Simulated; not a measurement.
# C (Fd-3m):V_C, thermodynamic levels from a 54-atom cell

Charge states of V_C in C (Fd-3m), set against the band edges. Model: a cell of 54 host atoms with 1 C taken out.

Method: place-levels on PBEsol runs: charge-transition levels and formation energies with image-charge correction and potential alignment at the atomic sites; PAW set soft_1.

Experimental background.

For C, diamond (bulk crystal), “Enhanced Electron Emission Performance and Air‐Surface Stability in ScO‐Terminated Diamond for Thermionic Energy Converters” (2024, pmc:11600692) quotes earlier work: band gap (experimental band gap used as input) 5.47 eV [Literature experimental gap used as input, no source or temperature given; indirect gap …].

## (1) The starting structure

The cell holds 53 atoms: 53 C. Its edges and angles: a = 7.539 Å, b = 7.539 Å, c = 7.539 Å, α = 60.0°, β = 60.0°, γ = 60.0°. It derives from C (space group Fd-3m). Nearest the centre at fractional (0.417, 0.417, 0.417): C32 at 1.54 Å, C44 at 1.54 Å, C28 at 1.54 Å, C27 at 1.54 Å, C33 at 2.51 Å, C45 at 2.51 Å, C29 at 2.51 Å, C16 at 2.51 Å.

The host's dielectric constants go in as inputs: 5.87 for the electrons alone, 5.87 with the ions, from a response run on this crystal (DFPT, PBEsol) at that run's own cell.

The cell's shortest repeat is 7.5 Å.

## (2) The runs of each charge state

Levels follow from differences of total energies between charge states, each relaxed by itself.

Random displacements of about 0.05 Å break the site symmetry at the start, so that the relaxation can reach a distorted minimum if there is one. Forces are taken on a 2×2×2 shifted mesh. The cell holds 2 electrons more than the neutral one, with a uniform background that keeps it neutral on the whole.

The sampling was tested on the host first: at the k-points planned (1x1x1 shifted 0.25 0.25 0.25) its energy lies 0.143 eV an atom from the dense-mesh value, so the final energies take a denser sampling.

One of the inputs; charge, spin and start change from state to state.

qm2.relax/input.yaml reads:

```yaml
crystal:
  lattice:
    - [0.0, 5.33064279, 5.33064279]
    - [5.33064279, 0.0, 5.33064279]
    - [5.33064279, 5.33064279, 0.0]
  atoms:
    - { symbol: C, position: [0.0, 0.0, 0.0] }
    - { symbol: C, position: [0.08333333, 0.08333333, 0.08333333] }
[... 7 atom lines left out ...]
    - { symbol: C, position: [0.08333333, 0.41666667, 0.41666667] }
[... 1 atom line left out ...]
    - { symbol: C, position: [0.08333333, 0.41666667, 0.75] }
[... 3 atom lines left out ...]
    - { symbol: C, position: [0.08333333, 0.75, 0.41666667] }
    - { symbol: C, position: [0.0, 0.66666667, 0.66666667] }
[... 4 atom lines left out ...]
    - { symbol: C, position: [0.41666667, 0.08333333, 0.41666667] }
[... 1 atom line left out ...]
    - { symbol: C, position: [0.41666667, 0.08333333, 0.75] }
[... 1 atom line left out ...]
    - { symbol: C, position: [0.41666667, 0.41666667, 0.08333333] }
    - { symbol: C, position: [0.33333333, 0.33333333, 0.33333333] }
    - { symbol: C, position: [0.33333333, 0.33333333, 0.66666667] }
    - { symbol: C, position: [0.41666667, 0.41666667, 0.75] }
[... 1 atom line left out ...]
    - { symbol: C, position: [0.41666667, 0.75, 0.08333333] }
    - { symbol: C, position: [0.33333333, 0.66666667, 0.33333333] }
    - { symbol: C, position: [0.41666667, 0.75, 0.41666667] }
    - { symbol: C, position: [0.33333333, 0.66666667, 0.66666667] }
[... 4 atom lines left out ...]
    - { symbol: C, position: [0.75, 0.08333333, 0.41666667] }
    - { symbol: C, position: [0.66666667, 0.0, 0.66666667] }
[... 2 atom lines left out ...]
    - { symbol: C, position: [0.75, 0.41666667, 0.08333333] }
    - { symbol: C, position: [0.66666667, 0.33333333, 0.33333333] }
    - { symbol: C, position: [0.75, 0.41666667, 0.41666667] }
    - { symbol: C, position: [0.66666667, 0.33333333, 0.66666667] }
[... 6 atom lines left out ...]
    - { symbol: C, position: [0.75, 0.75, 0.75] }
  host:
    repeats: [3, 3, 3]
    atoms:
      - { symbol: C, position: [0.0, 0.0, 0.0] }
      - { symbol: C, position: [0.25, 0.25, 0.25] }
total_charge: -2
basis:
  ecutwfc: 420
  xc_grid: 2
hamiltonian:
  xc: pbesol
  pseudopotentials: { kind: paw, paw: { folder: soft_1 }, xc_functional: pbe }
kpoints:
  mp_grid: { grid: [2, 2, 2], shift: [0.5, 0.5, 0.5] }
scf:
  occupations: { method: fixed }
  max_iter: 80
output:
  forces: true
  charged_corrections:
    epsilon: 5.87
    static_epsilon: 5.87
    defect_position: [0.416667, 0.416667, 0.416667]
relax:
  f_tol: 0.02
  max_steps: 80
  random_displacement: { amplitude: 0.05, seed: 5201 }
checkpoint:
  write: "../qm2.relax.run"
  compress: false
  write_wavefunctions: true
  write_every: 100000
```

Started as:

```bash
> dft run input.yaml --threads 8 --pin off --max-ram 15073MiB --backend cpu --events-out ev --progress --plain --runs-dir out
```

The run of this state that the levels use, under PBEsol:

qm2.point/input.yaml reads:

```yaml
crystal:
  checkpoint: "../qm2.relax.run"
  host: checkpoint
total_charge: -2
basis:
  ecutwfc: 420
  xc_grid: 2
hamiltonian:
  xc: pbesol
  pseudopotentials: { kind: paw, paw: { folder: soft_1 }, xc_functional: pbe }
kpoints:
  mp_grid: { grid: [2, 2, 2], shift: [0.5, 0.5, 0.5] }
scf:
  occupations: { method: fixed }
  max_iter: 80
output:
  forces: true
  eigenvalues: true
  charged_corrections:
    epsilon: 5.87
    static_epsilon: 5.87
    defect_position: [0.416667, 0.416667, 0.416667]
  eigenstates: { localisation: true }
  populations: true
checkpoint:
  read: "../qm2.relax.run"
  write: "../qm2.point.run"
  compress: false
  write_wavefunctions: false
  write_every: 100000
```

Relaxations under PBEsol at a 2×2×2 shifted mesh; times on 8 threads of Intel Xeon Platinum 8375C at 2.90GHz (Ice Lake), shared host:

| charge | moment (μB) | occupations | outcome | steps | largest displacement against the far atoms (Å) | time |
| --- | --- | --- | --- | --- | --- | --- |
| −2 | 0 | fixed | converged | 8 | 0.10 | 34 s |
| −1 | 1 | fixed | converged | 9 | 0.10 | 86 s |
| 0 | 0 | fixed | converged | 6 | 0.13 | 19 s |
| +1 | 1 | fixed | converged | 5 | 0.14 | 34 s |
| +2 | 0 | fixed | converged | 6 | 0.16 | 17 s |
| −1 | 3 | fixed | converged | 4 | 0.09 | 24 s |
| +1 | 3 | fixed | converged | 12 | 0.16 | 80 s |
| −2 | 2 | fixed | converged | 6 | 0.10 | 35 s |
| 0 | 2 | fixed | converged | 11 | 0.11 | 86 s |
| +2 | 2 | fixed | converged | 11 | 0.14 | 82 s |

Single points under PBEsol at a 2×2×2 shifted mesh; times on 8 threads of Intel Xeon Platinum 8375C at 2.90GHz (Ice Lake), shared host:

```csv
charge,moment (μB),occupations,outcome,time
−2,0,fixed,converged,3.5 s
−1,1,fixed,converged,9.2 s
0,0,fixed,converged,5 s
+1,1,fixed,converged,9.3 s
+2,0,fixed,converged,4 s
−1,3,fixed,converged,9.4 s
+1,3,fixed,converged,8.8 s
−2,2,fixed,converged,8.9 s
0,2,fixed,converged,9.2 s
+2,2,fixed,converged,8.4 s
```

Distances (Å) from the ideal centre to the nearest atoms after relaxation with PBEsol:

```
charge  moment (μB)      1.      2.      3.      4.      5.      6.
    −2            0  C 1.61  C 1.62  C 1.63  C 1.63  C 2.47  C 2.47
    −2            2  C 1.62  C 1.63  C 1.63  C 1.63  C 2.49  C 2.49
    −1            1  C 1.63  C 1.63  C 1.65  C 1.65  C 2.48  C 2.49
    −1            3  C 1.62  C 1.63  C 1.63  C 1.63  C 2.49  C 2.49
     0            0  C 1.65  C 1.65  C 1.66  C 1.67  C 2.49  C 2.49
     0            2  C 1.64  C 1.65  C 1.65  C 1.65  C 2.48  C 2.49
    +1            1  C 1.67  C 1.68  C 1.68  C 1.68  C 2.49  C 2.49
    +1            3  C 1.68  C 1.70  C 1.70  C 1.70  C 2.49  C 2.49
    +2            0  C 1.69  C 1.70  C 1.70  C 1.70  C 2.49  C 2.49
    +2            2  C 1.67  C 1.67  C 1.67  C 1.68  C 2.49  C 2.49
```

## (3) Levels against the band edges, PBEsol

A charged cell interacts with its images and the background, and its potential has another zero than the host's. place-levels removes the first by a point-charge model, screened by the static dielectric constant since the ions have relaxed around the charge, and the second by comparing potentials at atoms far from the defect.

The host is a run of the defect-free crystal in the same cutoffs, grids and k-points, so that basis and sampling errors cancel in part in the differences. The host is run in a cell of 2 atoms on a matching mesh. Its band edges are searched through the zone by a band path, so the gap is smaller than, or equal to, that on the mesh. Chemical potentials are energies per atom of C (diamond), run with the same functional and cutoff. Carbon is taken as diamond, which semilocal functionals can put about 0.1 eV an atom over graphite.

levels.point.yaml reads:

```yaml
host:
  run: host.point.run
states: [qm2.point.run, qm1_M1.point.run, q0.point.run, qp1_M1.point.run, qp2.point.run, qm1_M3.point.run, qp1_M3.point.run, qm2_M2.point.run, q0_M2.point.run, qp2_M2.point.run]
geometry_from:
  qm2.point.run: qm2.relax.run
  qm1_M1.point.run: qm1_M1.relax.run
  q0.point.run: q0.relax.run
  qp1_M1.point.run: qp1_M1.relax.run
  qp2.point.run: qp2.relax.run
  qm1_M3.point.run: qm1_M3.relax.run
  qp1_M3.point.run: qp1_M3.relax.run
  qm2_M2.point.run: qm2_M2.relax.run
  q0_M2.point.run: q0_M2.relax.run
  qp2_M2.point.run: qp2_M2.relax.run
  host.point.run: host.relax.run
chemical_potentials:
  C:
    energy: -246.668769
    dataset: "<sha256 of the dataset>"
epsilon: 5.87
static_epsilon: 5.87
vertical:
  - { from: qm2.point.run, to: qm2.point_neutral.run }
  - { from: qm1_M1.point.run, to: qm1_M1.point_neutral.run }
  - { from: qp1_M1.point.run, to: qp1_M1.point_neutral.run }
  - { from: qp2.point.run, to: qp2.point_neutral.run }
  - { from: qm1_M3.point.run, to: qm1_M3.point_neutral.run }
  - { from: qp1_M3.point.run, to: qp1_M3.point_neutral.run }
  - { from: qm2_M2.point.run, to: qm2_M2.point_neutral.run }
  - { from: qp2_M2.point.run, to: qp2_M2.point_neutral.run }
```

Started as:

```bash
> dft place-levels levels.point.yaml -- --threads 8 --pin off --max-ram 15073MiB
```

Numbers of over 12 decimals in the logs are rounded to 6 here.

What it wrote:

```text
[... repeated set-up lines and file paths are left out, and long positions are rounded to six places ...]
(+2/+1) 0.002 eV beneath the valence edge (-0.650 eV without the band-filling correction), in the valence band
(+1/0) 0.582 eV above the valence edge, 3.452 eV under the conduction edge
(0/-1) 2.322 eV above the valence edge, 1.712 eV under the conduction edge
(-1/-2) 3.452 eV above the valence edge, 0.582 eV under the conduction edge
formation energy of charge +2: +5.629 eV with the Fermi level at the valence edge
formation energy of charge +1: +5.627 eV with the Fermi level at the valence edge
formation energy of charge 0: +6.209 eV with the Fermi level at the valence edge
formation energy of charge -1: +8.531 eV with the Fermi level at the valence edge
formation energy of charge -2: +11.983 eV with the Fermi level at the valence edge
vertical -2 to 0: no energy, since no alignment is typed
  the change from vertical[0].from (qm2.point.run) to vertical[0].to (qm2.point_neutral.run): by its potential at epsilon 5.87 it stands at 0.371 0.380 0.363, with an rms radius of about 1.8 Å (1.1 1.1 1.0 Å across the planes of the cell's vectors); [...]
vertical -1 to 0: no energy, since no alignment is typed
  the change from vertical[1].from (qm1_M1.point.run) to vertical[1].to (qm1_M1.point_neutral.run): by its potential at epsilon 5.87 it stands at 0.378 0.377 0.350, with an rms radius of about 1.9 Å (1.2 1.2 0.9 Å across the planes of the cell's vectors); [...]
vertical +1 to 0: no energy, since no alignment is typed
[...]
of states[8] (q0_M2.point.run): its alignment with the host at atomic sites is doubtful: the mean over the far sites moves by -0.1135 eV from their farther parts to their nearer, more than 0.05 eV. [...]
  of states[5] (qm1_M3.point.run): it parts from the run at its places by a charge that spreads by about 1.1 Å along one vector (1.1 Å or more is wide), by its potential at epsilon 5.87, taken for that of held ions (one typed too small widens it), where the [...]
  of states[0] (qm2.point.run): it parts from the run at its places by a charge that spreads by about 1.1 Å along one vector (1.1 Å or more is wide), by its potential at epsilon 5.87, taken for that of held ions (one typed too small widens it), where the cell [...]
  of vertical[0].from (qm2.point.run): band_overlap_at_count; of the run under geometry_from: band_overlap_at_count; [...]
  of vertical[1].from (qm1_M1.point.run): band_overlap_at_count; stability_check_not_made; of the run under geometry_from: band_overlap_at_count; [...]
  of vertical[2].from (qp1_M1.point.run): stability_check_not_made; [...]
  of vertical[3].from (qp2.point.run): it parts from the run at its places by a charge that spreads by about 1.2 Å along one vector (1.1 Å or more is wide), by its potential at epsilon 5.87, taken for that of held ions (one typed too small widens it), where [...]
  of vertical[4].from (qm1_M3.point.run): stability_check_not_made; [...]
  of vertical[5].from (qp1_M3.point.run): its moments are held at its close (magnetization.spin_locking), by a field of 0.987 eV a Bohr magneton, and its energy and levels are of the state that this holds: a run that lets them go can end lower; [...]
  of vertical[6].from (qm2_M2.point.run): stability_check_not_made; [...]
  of vertical[7].from (qp2_M2.point.run): its moments are held at its close (magnetization.spin_locking), by a field of 0.766 eV a Bohr magneton, and its energy and levels are of the state that this holds: a run that lets them go can end lower; [...]
```

Run time: 1.3 s. Hardware: 8 threads of Intel Xeon Platinum 8375C at 2.90GHz (Ice Lake), shared host.

Levels between the charges placed, in eV above the valence top:

|  | gap (eV) | (+2/+1) | (+1/0) | (0/−1) | (−1/−2) |
| --- | --- | --- | --- | --- | --- |
| PBEsol | 4.03 | 0.00 | 0.58 | 2.32 | 3.45 |

Corrections by state:

| charge | moment (μB) | image terms and alignment (eV) | band filling (eV) | ε used | over the lowest of its charge, as the program ranks them, band filling apart (eV) |
| --- | --- | --- | --- | --- | --- |
| +2 | 0.0 | 0.489 | -0.648 | 5.87 | 0.000 |
| +1 | 1.0 | -0.111 | - | 5.87 | 0.000 |
| 0 | 0.0 | 0.000 | - | - | 0.000 |
| −1 | 1.0 | 0.870 | - | 5.87 | 0.000 |
| −2 | 2.0 | 2.539 | - | 5.87 | 0.000 |
| +2 | 2.0 | 0.361 | - | 5.87 | 1.228 |
| +1 | 3.0 | -0.127 | - | 5.87 | 2.096 |
| 0 | 2.0 | 0.000 | - | - | 0.434 |
| −1 | 3.0 | 0.854 | - | 5.87 | 0.080 |
| −2 | 0.0 | 2.546 | - | 5.87 | 0.341 |

The charged structures listed were also run neutral, and place-levels reads from each pair, by the potential or the spins, how wide the charge is by which they differ; that can be the carrier of either run.

```
charge  rms radius (Å)  spread where it is widest against the cell (Å)  wide from (Å)  reading
    +2             2.1                                            1.19           1.07     wide
    +1             1.9                                            1.12           1.07     wide
    −1             1.9                                            1.16           1.07     wide
    −2             1.9                                            1.07           1.07   narrow
```

The neutral runs of these pairs need not share the spin of the lowest neutral state, and very wide values only mean spread over the cell.

From the program's caveats on the states, each cut to its opening words:

- charge +2, −1 (1 μB): it parts from the run at its places by a charge that spreads by about 1.2 Å along one vector (1.1 Å or more is wide), by its potential at epsilon 5.87, taken [...]
- charge +2: a band-filling correction moves a carrier to the host's band edge, which changes its energy by -0.648 eV
- charge +2: its alignment with the host at atomic sites is doubtful: the mean over the far sites moves by -0.5127 eV from their farther parts to their nearer, more than [...]
- charge +1 (1 μB), −2 (2 μB), −1 (3 μB), −2: it parts from the run at its places by a charge that spreads by about 1.1 Å along one vector (1.1 Å or more is wide), by its potential at epsilon 5.87, taken [...]
- charge +1 (1 μB): its alignment with the host at atomic sites is doubtful: the mean over the far sites moves by -0.3306 eV from their farther parts to their nearer, more than [...]
- charge +1 (1 μB), −1 (1 μB), −2 (2 μB), −1 (3 μB): flagged: stability check not made
- charge 0: its alignment with the host at atomic sites is doubtful: the mean over the far sites moves by -0.1468 eV from their farther parts to their nearer, more than [...]
- charge −1 (1 μB): its alignment with the host at atomic sites is doubtful: the mean over the far sites moves by +0.0622 eV from their farther parts to their nearer, more than [...]
- charge −1 (1 μB), +2 (2 μB), +1 (3 μB), 0 (2 μB), −2: filled levels lie above empty ones at the fixed electron count
- charge −2 (2 μB): its alignment with the host at atomic sites is doubtful: the mean over the far sites moves by +0.2453 eV from their farther parts to their nearer, more than [...]
- charge +2 (2 μB): it parts from the run at its places by a charge that spreads by about 1.7 Å along one vector (1.1 Å or more is wide), by its potential at epsilon 5.87, taken [...]
- charge +2 (2 μB): its alignment with the host at atomic sites is doubtful: the mean over the far sites moves by -0.2025 eV from their farther parts to their nearer, more than [...]
- charge +2 (2 μB): its moments are held at its close (magnetization.spin_locking), by a field of 0.766 eV a Bohr magneton, and its energy and levels are of the state that this [...]
- charge +1 (3 μB): it parts from the run at its places by a charge that spreads by about 1.6 Å along one vector (1.1 Å or more is wide), by its potential at epsilon 5.87, taken [...]

Chemical potentials of the elements' reference phases, run alike. Formation energy by charge state (elemental references; gap 4.03 eV):

| charge | at valence top (eV) | at conduction bottom (eV) | correction included (eV) |
| --- | --- | --- | --- |
| +2 | 5.63 | 13.70 | -0.16 |
| +1 | 5.63 | 9.66 | -0.11 |
| 0 | 6.21 | 6.21 | 0.00 |
| −1 | 8.53 | 4.50 | 0.87 |
| −2 | 11.98 | 3.91 | 2.54 |

(Fermi level (eV), lowest formation energy (eV)): (0.00, 5.63), (0.37, 5.99), (0.73, 6.21), (1.10, 6.21), (1.47, 6.21), (1.83, 6.21), (2.20, 6.21), (2.57, 5.96), (2.93, 5.60), (3.30, 5.23), (3.67, 4.65), (4.03, 3.91)

## (4) What came out

```yaml
gap_of_the_host: 4.03 eV (PBEsol)
level_plus_2_plus_1: 0.00 eV below the valence top (-0.65 eV above the valence top without the band-filling term)
level_plus_1_over_0: 0.58 eV above the valence top
level_0_minus_1: 2.32 eV above the valence top
level_minus_1_minus_2: 3.45 eV above the valence top
lowest_of_the_charges_placed_just_above_the_valence_top_0p02_ev: +1
lowest_of_the_charges_placed_just_below_the_conduction_bottom_0p02_ev: −2
lowest_formation_energy_at_mid_gap_of_the_charges_run_elemental_references: 6.21 eV
```

What this shows: Of the charges placed (−2, −1, 0, +1 and +2), the lowest changes at 0.58 eV (+1/0), 2.32 eV (0/−1) and 3.45 eV (−1/−2) above the valence top, in a gap of 4.03 eV. (−1/−2) lies nearer to a band edge than the share of the finite-size correction in it (1.67 eV), and that correction holds for a localised charge alone. Charges below −2 were not placed, so these runs say nothing of levels that involve them. States placed: +2 at 0 μB and 2 μB; +1 at 1 μB and 3 μB; 0 at 0 μB and 2 μB; −1 at 1 μB and 3 μB; −2 at 2 μB and 0 μB. Other spin states or structures, where not listed, weren't placed. The program finds carriers beyond a band edge of the host and adds a band-filling term at charge +2 (-0.65 eV); steps to such a charge show no bound level, and a defect level inside a band would be read the same way. Corrections reach 2.5 eV, so the cell is small for these charges and their levels are rough. The program doubts the alignment of potentials for at least one state, a sign that the cell is small. Keep in mind: the images are only 7.5 Å apart; PBEsol makes the gap too small and tends to spread out bound carriers.

Computed beside measured:

```
                             quantity  measured           PBEsol
band gap (least gap of the host) (eV)      5.47  4.03 (-1.44 eV)
```

Measured values from pmc:11600692 (2024).

Verdict: The band gap is off by -1.44 eV: a clear miss. Local and semilocal functionals usually give gaps below the measured ones. Zero-point and thermal motion shift the measured gap.

[Logs are printed without paths, hosts, clocks, repeated set-up lines and the standing remarks that a program may print on its own settings, such as how far it seeks lower states.]

[Hosts, paths, dates, database ids (printed as entryN), source tags and the programs' standing remarks are cut or masked in the printed files.]

[Where a table of states has a column of steps, it counts the stored structures, which are thinned; the runs took as many ionic steps or more.]

[A defect's name tells the site on which it was built; relaxed atoms can leave that site.]

[For some hosts the program warned that the k-mesh of the response run may be too coarse for force constants and the static dielectric constant; such warnings are not shown here.]
